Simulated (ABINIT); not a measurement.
# TePb (Fm-3m): one start, several treatments of the self-energy

How much does the gap of TePb (Fm-3m) depend on the approximation to the self-energy?

Calculated with ABINIT 10.8.3; PBE and many-body steps on it, plane waves.

**What was measured.**

- Gap 0.19 eV: direct gap at L; earlier experiment (Expt. column of Table 1); 4 K; bulk crystal (literature value) (quoted in “Electronic band structure of epitaxial PbTe (111) thin films observed by angle-resolved photoemission spectroscopy”, 2017, arxiv:1704.07516).

- Gap 0.32 eV: direct gap at L; earlier experiment (Expt. column of Table 1); 300 K; bulk crystal (literature value) (quoted in “Electronic band structure of epitaxial PbTe (111) thin films observed by angle-resolved photoemission spectroscopy”, 2017, arxiv:1704.07516).

- Gap 0.37 eV: thermally activated gap from Seebeck maximum; Seebeck coefficient maximum; bulk crystal (Bridgman-grown p-type crystal, maximum near 450-500 K) (“Site-Specific Contributions to the Band Inversion in a Topological Crystalline Insulator”, 2015, arxiv:1506.06328).

## (1) The structure

The structure is cubic, space group Fm-3m (No. 225). The conventional cell has a = 6.462 Å, b = 6.462 Å, c = 6.462 Å, α = 90.00°, β = 90.00°, γ = 90.00°. Te has 6 Pb at 3.23 Å nearest. Pb has 6 Te at 3.23 Å nearest. Farther neighbours and most contacts between anions are not listed.

The cell and positions come from the Crystallography Open Database and are kept as given unless a step says otherwise. Spin-orbit coupling is left out unless a step names it.

## (2) Empty states on the mesh, 4×4×4 mesh, 304 bands

This step: ABINIT 10.8.3; DFT, PBE, plane waves, norm-conserving pseudopotentials.

The sums over transitions need many empty states on a uniform mesh; this step solves for them.

run.abi

```
acell 3*1.0 Angstrom
rprim 
  -0.000000000000 3.231000000000 3.231000000000
  3.231000000000 0.000000000000 3.231000000000
  3.231000000000 3.231000000000 0.000000000000
ntypat 2
znucl 52 82
natom 2
typat 1 2
xred 
  0.500000000000 0.500000000000 0.500000000000
  0.000000000000 -0.000000000000 -0.000000000000
pp_dirpath "pseudos"
pseudos "Te.upf, Pb.upf"
ecut 34
ngkpt 4 4 4
nshiftk 1
shiftk 0 0 0
kptopt 1
chksymbreak 0
irdden 1
istwfk *1
nband 304
prtvol 0
optdriver 6
gwr_task "HDIAGO"
paral_kgb 0
occopt 1
indata_prefix "in"
outdata_prefix "out"
tmpdata_prefix "tmp"
```

Command:

```
$ OMP_NUM_THREADS=1 mpirun -n 4 abinit run.abi > log
```

The log of the run:

```text
.Version 10.8.3 of ABINIT. v10.8.2 released Aug 2026.

 Symmetries : space group Fm -3 m (#225); Bravais cF (face-center cubic)
[... echo of the input left out ...]
== DATASET  1 ==================================================================
-   mpi_nproc: 4, omp_nthreads: 1 (-1 if OMP is not activated)

--- !DatasetInfo
iteration_state: {dtset: 1, }
dimensions: {natom: 2, nkpt: 8, mband: 304, nsppol: 1, nspinor: 1, nspden: 1, mpw: 4338, }
cutoff_energies: {ecut:  34.0, pawecutdg:  -1.0, }
[...]
Direct band gap semiconductor
 Fundamental gap:     0.736 (eV)
   VBM:     4.179 (eV) at k: [ 5.0000E-01,  0.0000E+00,  0.0000E+00]
   CBM:     4.915 (eV) at k: [ 5.0000E-01,  0.0000E+00,  0.0000E+00]
 Direct gap:         0.736 (eV) at k: [ 5.0000E-01,  0.0000E+00,  0.0000E+00]

== END DATASET(S) ==============================================================
================================================================================

 -outvars: echo values of variables after computation  --------
           etotal      0.0000000000E+00
            nband         304
             nkpt           8
          spgroup         225
 [... the other variables as echoed above ...]

 Calculation completed.
```

It took 1.9 min on 4 MPI ranks of Arm Neoverse V1, shared host; peak memory 4.3 GiB.

Numbers from this step:

* gap: 0.7358 eV
* k of the valence top: 0.5, 0, 0
* k of the conduction bottom: 0.5, 0, 0
* least direct gap: 0.7358 eV
* k points computed: 8
* lowest point of the top converged band, above the valence top: 137.3832 eV

On this mesh the gap is 0.736 eV.

The density comes from a self-consistent run that is not shown.

## (3) Screening, 4×4×4 mesh, 296 bands, screening to 228.6 eV

The RPA dielectric matrix is built and inverted for each q.

This step: RPA screening on PBE, plane waves, norm-conserving pseudopotentials.

run.abi: that of step 2 with these lines changed.

```diff
@@ -20,10 +20,11 @@
 chksymbreak 0
-irdden 1
 istwfk *1
-nband 304
-prtvol 0
-optdriver 6
-gwr_task "HDIAGO"
-paral_kgb 0
 occopt 1
+irdwfk 1
+optdriver 3
+nband 296
+ecuteps 8.4
+inclvkb 2
+awtr 1
+symchi 1
 indata_prefix "in"
```

The log of the run:

```text
.Version 10.8.3 of ABINIT. v10.8.2 released Aug 2026.

 Symmetries : space group Fm -3 m (#225); Bravais cF (face-center cubic)
[... echo of the input left out ...]
== DATASET  1 ==================================================================
-   mpi_nproc: 4, omp_nthreads: 1 (-1 if OMP is not activated)

--- !DatasetInfo
iteration_state: {dtset: 1, }
dimensions: {natom: 2, nkpt: 8, mband: 296, nsppol: 1, nspinor: 1, nspden: 1, mpw: 4338, }
cutoff_energies: {ecut:  34.0, pawecutdg:  -1.0, }
electrons: {nelect:   3.00000000E+01, charge:   0.00000000E+00, occopt:   1.00000000E+00, tsmear:   1.00000000E-02, }

 SCREENING: Calculation of the susceptibility and dielectric matrices

 Based on a program developped by R.W. Godby, V. Olevano, G. Onida, and L. Reining.
 Incorporated in ABINIT by V. Olevano, G.-M. Rignanese, and M. Torrent.
.Using double precision arithmetic ; gwpc =  8

[... cell and pseudopotentials left out ...]
--------------------------------------------------------------------------------

 ==== K-mesh for the wavefunctions ====
 Number of points in the irreducible wedge :     8
[... list of points left out ...]
 Together with 48 symmetry operations and time-reversal symmetry
 yields    64 points in the full Brillouin Zone.

 ==== Q-mesh for the screening function ====
 Number of points in the irreducible wedge :     8
[... list of points left out ...]
 Together with 48 symmetry operations and time-reversal symmetry
 yields    64 points in the full Brillouin Zone.

 setmesh: FFT mesh size selected  =    36x   36x   36
          total number of points  =        46656

 vcoul_init : cutoff-mode = AUXILIARY_FUNCTION
 q-points for optical limit:   1
     1)      0.000010    0.000020    0.000030

- screening: taking advantage of time-reversal symmetry
- Maximum band index for partially occupied states nbvw = 15
- Remaining bands to be divided among processors   nbcw = 281
- Number of bands treated by each node ~70

 Number of electrons calculated from density =   30.0000; Expected =   30.0000
 average of density, n =  0.065900
 r_s =    1.5358
 omega_plasma =   24.7627 [eV]

 calculating chi0 at frequencies [eV] :
  1    0.000000E+00    0.000000E+00
  2    0.000000E+00    2.476267E+01

--------------------------------------------------------------------------------
  q-point number  1        q = ( 0.000000, 0.000000, 0.000000) [r.l.u.]
--------------------------------------------------------------------------------
[... chi0 elements left out ...]
 For q-point:  0.000010 0.000020 0.000030
  dielectric constant =  38.7306
  dielectric constant without local fields =  41.7513

  Average fulfillment of the sum rule on Im[epsilon] for q-point    1 :    135.02  [%]
[... wings left out ...]
  q-point number  2        q = ( 0.250000, 0.000000, 0.000000) [r.l.u.]
--------------------------------------------------------------------------------
[... chi0 elements left out ...]
  Average fulfillment of the sum rule on Im[epsilon] for q-point    2 :    163.02  [%]

 [... 6 further q-points ...]
```

The job ended after 4.7 min (4 MPI ranks; peak memory 2.6 GiB).

Numbers from this step:

| Quantity | Value |
| --- | --- |
| ε∞ with local fields, on this mesh, along the program's q direction | 38.73 |
| the same without local fields | 41.75 |
| plasma frequency | 24.76 eV |
| plane waves in the screening matrix | 531 |

Local fields lower ε∞ by 7 %.

## (4) G0W0, Godby-Needs plasmon pole

The self-energy is evaluated for the states that the input lists, and the levels follow from it, in one-shot runs by the linearised quasiparticle equation.

This step: G0W0 on PBE, plane waves, norm-conserving pseudopotentials.

run.abi: that of step 3 with these lines changed.

```diff
@@ -23,8 +23,17 @@
 irdwfk 1
-optdriver 3
+optdriver 4
 nband 296
+gwcalctyp 0
+ecutsigx 34
+symsigma 1
+nkptgw 2
+kptgw 
+  0.5000000000 0.0000000000 0.0000000000
+  0.0000000000 0.0000000000 0.0000000000
+bdgw 
+  13 18
+  13 18
 ecuteps 8.4
-inclvkb 2
-awtr 1
-symchi 1
+irdscr 1
+ppmodel 1
 indata_prefix "in"
```

The log of the run:

```text
.Version 10.8.3 of ABINIT. v10.8.2 released Aug 2026.

 Symmetries : space group Fm -3 m (#225); Bravais cF (face-center cubic)
[... echo of the input left out ...]
== DATASET  1 ==================================================================
-   mpi_nproc: 4, omp_nthreads: 1 (-1 if OMP is not activated)

--- !DatasetInfo
iteration_state: {dtset: 1, }
dimensions: {natom: 2, nkpt: 8, mband: 296, nsppol: 1, nspinor: 1, nspden: 1, mpw: 4338, }
cutoff_energies: {ecut:  34.0, pawecutdg:  -1.0, }
electrons: {nelect:   3.00000000E+01, charge:   0.00000000E+00, occopt:   1.00000000E+00, tsmear:   1.00000000E-02, }

 SIGMA: Calculation of the GW corrections

 Based on a program developped by R.W. Godby, V. Olevano, G. Onida, and L. Reining.
 Incorporated in ABINIT by V. Olevano, G.-M. Rignanese, and M. Torrent.
.Using double precision arithmetic ; gwpc =  8

[... cell and pseudopotentials left out ...]
--------------------------------------------------------------------------------

 ==== K-mesh for the wavefunctions ====
 Number of points in the irreducible wedge :     8
[... list of points left out ...]
 Together with 48 symmetry operations and time-reversal symmetry
 yields    64 points in the full Brillouin Zone.

 ==== Q-mesh for screening function ====
 Number of points in the irreducible wedge :     8
[... list of points left out ...]
 Together with 48 symmetry operations and time-reversal symmetry
 yields    64 points in the full Brillouin Zone.

 vcoul_init : cutoff-mode = AUXILIARY_FUNCTION
 q-points for optical limit:   1
     1)      0.000010    0.000020    0.000030
 setmesh: FFT mesh size selected  =    45x   45x   45
          total number of points  =        91125

 Number of electrons calculated from density =   30.0000; Expected =   30.0000
 average of density, n =  0.065900
 r_s =    1.5358
 omega_plasma =   24.7627 [eV]

 === KS Band Gaps ===
  >>>> For spin  1
   Minimum direct gap =   0.7358 [eV], located at k-point      :   0.5000  0.0000  0.0000
   Fundamental gap    =   0.7358 [eV], Top of valence bands at :   0.5000  0.0000  0.0000
                                       Bottom of conduction at :   0.5000  0.0000  0.0000
 SIGMA fundamental parameters:
 PLASMON POLE MODEL  1
 number of plane-waves for SigmaX                 4285
 number of plane-waves for SigmaC and W            531
 number of plane-waves for wavefunctions          4285
 number of bands                                   296
 number of independent spin polarizations            1
 number of spinorial components                      1
 number of k-points in IBZ                           8
 number of q-points in IBZ                           8
 number of symmetry operations                      48
 number of k-points in BZ                           64
 number of q-points in BZ                           64
 number of frequencies for dSigma/dE                 9
 frequency step for dSigma/dE [eV]                0.25
 number of omega for Sigma on real axis              0
 max omega for Sigma on real axis  [eV]           0.00
 zcut for avoiding poles [eV]                     0.10

 EPSILON^-1 parameters (SCR file):
 dimension of the eps^-1 matrix on file            531
 dimension of the eps^-1 matrix used               531
 number of plane-waves for wavefunctions          4285
 number of bands                                   296
 number of q-points in IBZ                           8
 number of frequencies                               2
 number of real frequencies                          1
 number of imag frequencies                          1

 matrix elements of self-energy operator (all in [eV])

 Perturbative Calculation

--- !SelfEnergy_ee
iteration_state: {dtset: 1, }
kpoint     : [   0.500,    0.000,    0.000, ]
spin       : 1
KS_gap     :    0.736
QP_gap     :    1.117
Delta_QP_KS:    0.381
data: !SigmaeeData |
     Band     E0 <VxcDFT>   SigX SigC(E0)      Z dSigC/dE  Sig(E)    E-E0       E
       13   3.289 -11.806 -14.356   1.377   0.783  -0.277 -12.724  -0.918   2.371
       14   3.289 -11.806 -14.356   1.377   0.783  -0.277 -12.724  -0.918   2.371
       15   4.179 -12.163 -13.776   0.524   0.791  -0.264 -13.025  -0.862   3.317
       16   4.915  -9.781  -7.151  -3.231   0.801  -0.249 -10.262  -0.481   4.434
       17   5.451 -10.045  -7.546  -3.112   0.799  -0.252 -10.534  -0.489   4.961
       18   5.451 -10.045  -7.546  -3.112   0.799  -0.252 -10.534  -0.489   4.961

--- !SelfEnergy_ee
iteration_state: {dtset: 1, }
kpoint     : [   0.000,    0.000,    0.000, ]
spin       : 1
KS_gap     :    5.441
QP_gap     :    5.886
Delta_QP_KS:    0.445
data: !SigmaeeData |
     Band     E0 <VxcDFT>   SigX SigC(E0)      Z dSigC/dE  Sig(E)    E-E0       E
[...]
16   8.279 -10.803  -7.343  -4.197   0.782  -0.278 -11.380  -0.577   7.702
       17   8.279 -10.803  -7.343  -4.197   0.782  -0.278 -11.380  -0.577   7.702
       18   8.279 -10.803  -7.343  -4.197   0.782  -0.278 -11.380  -0.577   7.702

== END DATASET(S) ==============================================================
================================================================================

 -outvars: echo values of variables after computation  --------
           etotal      0.0000000000E+00
            nband         296
             nkpt           8
          spgroup         225
 [... the other variables as echoed above ...]

 Calculation completed.
```

Run time: 2.1 min. Hardware: 4 MPI ranks; peak memory 2.9 GiB; 8.5 min of CPU time.

Numbers from this step:

```yaml
g0w0_gap_on_the_points_computed: 1.117 eV
starting_gap_on_the_mesh: 0.7358 eV
k_of_the_valence_top: 0.5, 0, 0
k_of_the_conduction_bottom: 0.5, 0, 0
z_at_the_valence_top: 0.791
z_at_the_conduction_bottom: 0.801
least_direct_g0w0_gap_on_the_computed_points: 1.117 eV
```

The gap on the mesh goes from 0.74 eV to 1.12 eV, a correction of +0.38 eV.

## (5) G0W0, Hybertsen-Louie plasmon pole

run.abi: that of step 4 with these lines changed.

```diff
@@ -37,3 +37,3 @@
 irdscr 1
-ppmodel 1
+ppmodel 2
 indata_prefix "in"
```

The log of the run:

```text
.Version 10.8.3 of ABINIT. v10.8.2 released Aug 2026.

 Symmetries : space group Fm -3 m (#225); Bravais cF (face-center cubic)
[... echo of the input left out ...]
== DATASET  1 ==================================================================
-   mpi_nproc: 4, omp_nthreads: 1 (-1 if OMP is not activated)

--- !DatasetInfo
iteration_state: {dtset: 1, }
dimensions: {natom: 2, nkpt: 8, mband: 296, nsppol: 1, nspinor: 1, nspden: 1, mpw: 4338, }
cutoff_energies: {ecut:  34.0, pawecutdg:  -1.0, }
electrons: {nelect:   3.00000000E+01, charge:   0.00000000E+00, occopt:   1.00000000E+00, tsmear:   1.00000000E-02, }

 SIGMA: Calculation of the GW corrections

 Based on a program developped by R.W. Godby, V. Olevano, G. Onida, and L. Reining.
 Incorporated in ABINIT by V. Olevano, G.-M. Rignanese, and M. Torrent.
.Using double precision arithmetic ; gwpc =  8

[... cell and pseudopotentials left out ...]
--------------------------------------------------------------------------------

 ==== K-mesh for the wavefunctions ====
 Number of points in the irreducible wedge :     8
[... list of points left out ...]
 Together with 48 symmetry operations and time-reversal symmetry
 yields    64 points in the full Brillouin Zone.

 ==== Q-mesh for screening function ====
 Number of points in the irreducible wedge :     8
[... list of points left out ...]
 Together with 48 symmetry operations and time-reversal symmetry
 yields    64 points in the full Brillouin Zone.

 vcoul_init : cutoff-mode = AUXILIARY_FUNCTION
 q-points for optical limit:   1
     1)      0.000010    0.000020    0.000030
 setmesh: FFT mesh size selected  =    45x   45x   45
          total number of points  =        91125

 Number of electrons calculated from density =   30.0000; Expected =   30.0000
[...]
number of omega for Sigma on real axis              0
 max omega for Sigma on real axis  [eV]           0.00
 zcut for avoiding poles [eV]                     0.10

 EPSILON^-1 parameters (SCR file):
 dimension of the eps^-1 matrix on file            531
 dimension of the eps^-1 matrix used               531
 number of plane-waves for wavefunctions          4285
 number of bands                                   296
 number of q-points in IBZ                           8
 number of frequencies                               2
 number of real frequencies                          1
 number of imag frequencies                          1

 matrix elements of self-energy operator (all in [eV])

 Perturbative Calculation

--- !SelfEnergy_ee
iteration_state: {dtset: 1, }
kpoint     : [   0.500,    0.000,    0.000, ]
spin       : 1
KS_gap     :    0.736
QP_gap     :    1.006
Delta_QP_KS:    0.270
data: !SigmaeeData |
     Band     E0 <VxcDFT>   SigX SigC(E0)      Z dSigC/dE  Sig(E)    E-E0       E
       13   3.289 -11.806 -14.356   1.048   0.833  -0.200 -13.058  -1.251   2.038
       14   3.289 -11.806 -14.356   1.048   0.833  -0.200 -13.058  -1.251   2.038
       15   4.179 -12.163 -13.776   0.249   0.838  -0.194 -13.306  -1.143   3.036
[...]
--- !SelfEnergy_ee
iteration_state: {dtset: 1, }
kpoint     : [   0.000,    0.000,    0.000, ]
spin       : 1
KS_gap     :    5.441
QP_gap     :    5.955
Delta_QP_KS:    0.514
data: !SigmaeeData |
     Band     E0 <VxcDFT>   SigX SigC(E0)      Z dSigC/dE  Sig(E)    E-E0       E
[...]
17   8.279 -10.803  -7.343  -4.514   0.834  -0.198 -11.682  -0.879   7.400
       18   8.279 -10.803  -7.343  -4.514   0.834  -0.198 -11.682  -0.879   7.400

== END DATASET(S) ==============================================================
================================================================================

 -outvars: echo values of variables after computation  --------
           etotal      0.0000000000E+00
            nband         296
             nkpt           8
          spgroup         225
 [... the other variables as echoed above ...]

 Calculation completed.
```

Wall time 2.1 min (4 MPI ranks); peak memory 2.8 GiB; 8.2 min of CPU time.

Numbers from this step:

- G0W0 gap on the points computed: 1.006 eV
- starting gap on the mesh: 0.7358 eV
- k of the valence top: 0.5, 0, 0
- k of the conduction bottom: 0.5, 0, 0
- Z at the valence top: 0.838
- Z at the conduction bottom: 0.844
- least direct G0W0 gap on the computed points: 1.006 eV

Against G0W0 in ABINIT (4×4×4 mesh, 296 bands, screening to 228.6 eV, Godby-Needs plasmon pole), the gap moves by −0.111 eV.

## (6) G0W0, von der Linden-Horsch plasmon pole

run.abi: that of step 5 with these lines changed.

```diff
@@ -37,3 +37,3 @@
 irdscr 1
-ppmodel 2
+ppmodel 3
 indata_prefix "in"
```

The log of the run:

```text
.Version 10.8.3 of ABINIT. v10.8.2 released Aug 2026.

 Symmetries : space group Fm -3 m (#225); Bravais cF (face-center cubic)
[... echo of the input left out ...]
== DATASET  1 ==================================================================
-   mpi_nproc: 4, omp_nthreads: 1 (-1 if OMP is not activated)

--- !DatasetInfo
iteration_state: {dtset: 1, }
dimensions: {natom: 2, nkpt: 8, mband: 296, nsppol: 1, nspinor: 1, nspden: 1, mpw: 4338, }
cutoff_energies: {ecut:  34.0, pawecutdg:  -1.0, }
[...]
Band     E0 <VxcDFT>   SigX SigC(E0)      Z dSigC/dE  Sig(E)    E-E0       E
[...]
17   8.279 -10.803  -7.343  -4.591   0.848  -0.180 -11.762  -0.959   7.320
       18   8.279 -10.803  -7.343  -4.591   0.848  -0.180 -11.762  -0.959   7.320

== END DATASET(S) ==============================================================
================================================================================

 -outvars: echo values of variables after computation  --------
           etotal      0.0000000000E+00
            nband         296
             nkpt           8
          spgroup         225
 [... the other variables as echoed above ...]

 Calculation completed.
```

Elapsed: 44 s, on 4 MPI ranks; peak memory 2.6 GiB; 2.9 min of CPU time.

Numbers from this step:

- G0W0 gap on the points computed: 1.134 eV
- starting gap on the mesh: 0.7358 eV
- k of the valence top: 0.5, 0, 0
- k of the conduction bottom: 0.5, 0, 0
- least direct G0W0 gap on the computed points: 1.134 eV

Against G0W0 in ABINIT (4×4×4 mesh, 296 bands, screening to 228.6 eV, Godby-Needs plasmon pole), the gap moves by +0.017 eV.

[end of part 1 of 2]

[Paths, hosts, dates, memory and timing lines, banners, echoed tables and standing remarks are left out of the program output.]

[Logs are printed without paths, hosts, clocks, repeated set-up lines and the standing remarks that a program may print on its own settings, such as how far it seeks lower states.]

[Runs of the session that timed out or met a known fault of the program may be left out.]

[Hosts, paths, dates, database ids (printed as entryN), source tags and the programs' standing remarks are cut or masked in the printed files.]

[G0W0 gaps are taken among the corrected bands and points alone; a level outside them can change the order at an edge.]

[Where the unnamed code stands beside ABINIT at settings called matched, ABINIT's density can come from a denser mesh and the files from another edition; pairs whose starting gaps differed by over 0.03 eV were left out, so agreement reads better than it is.]
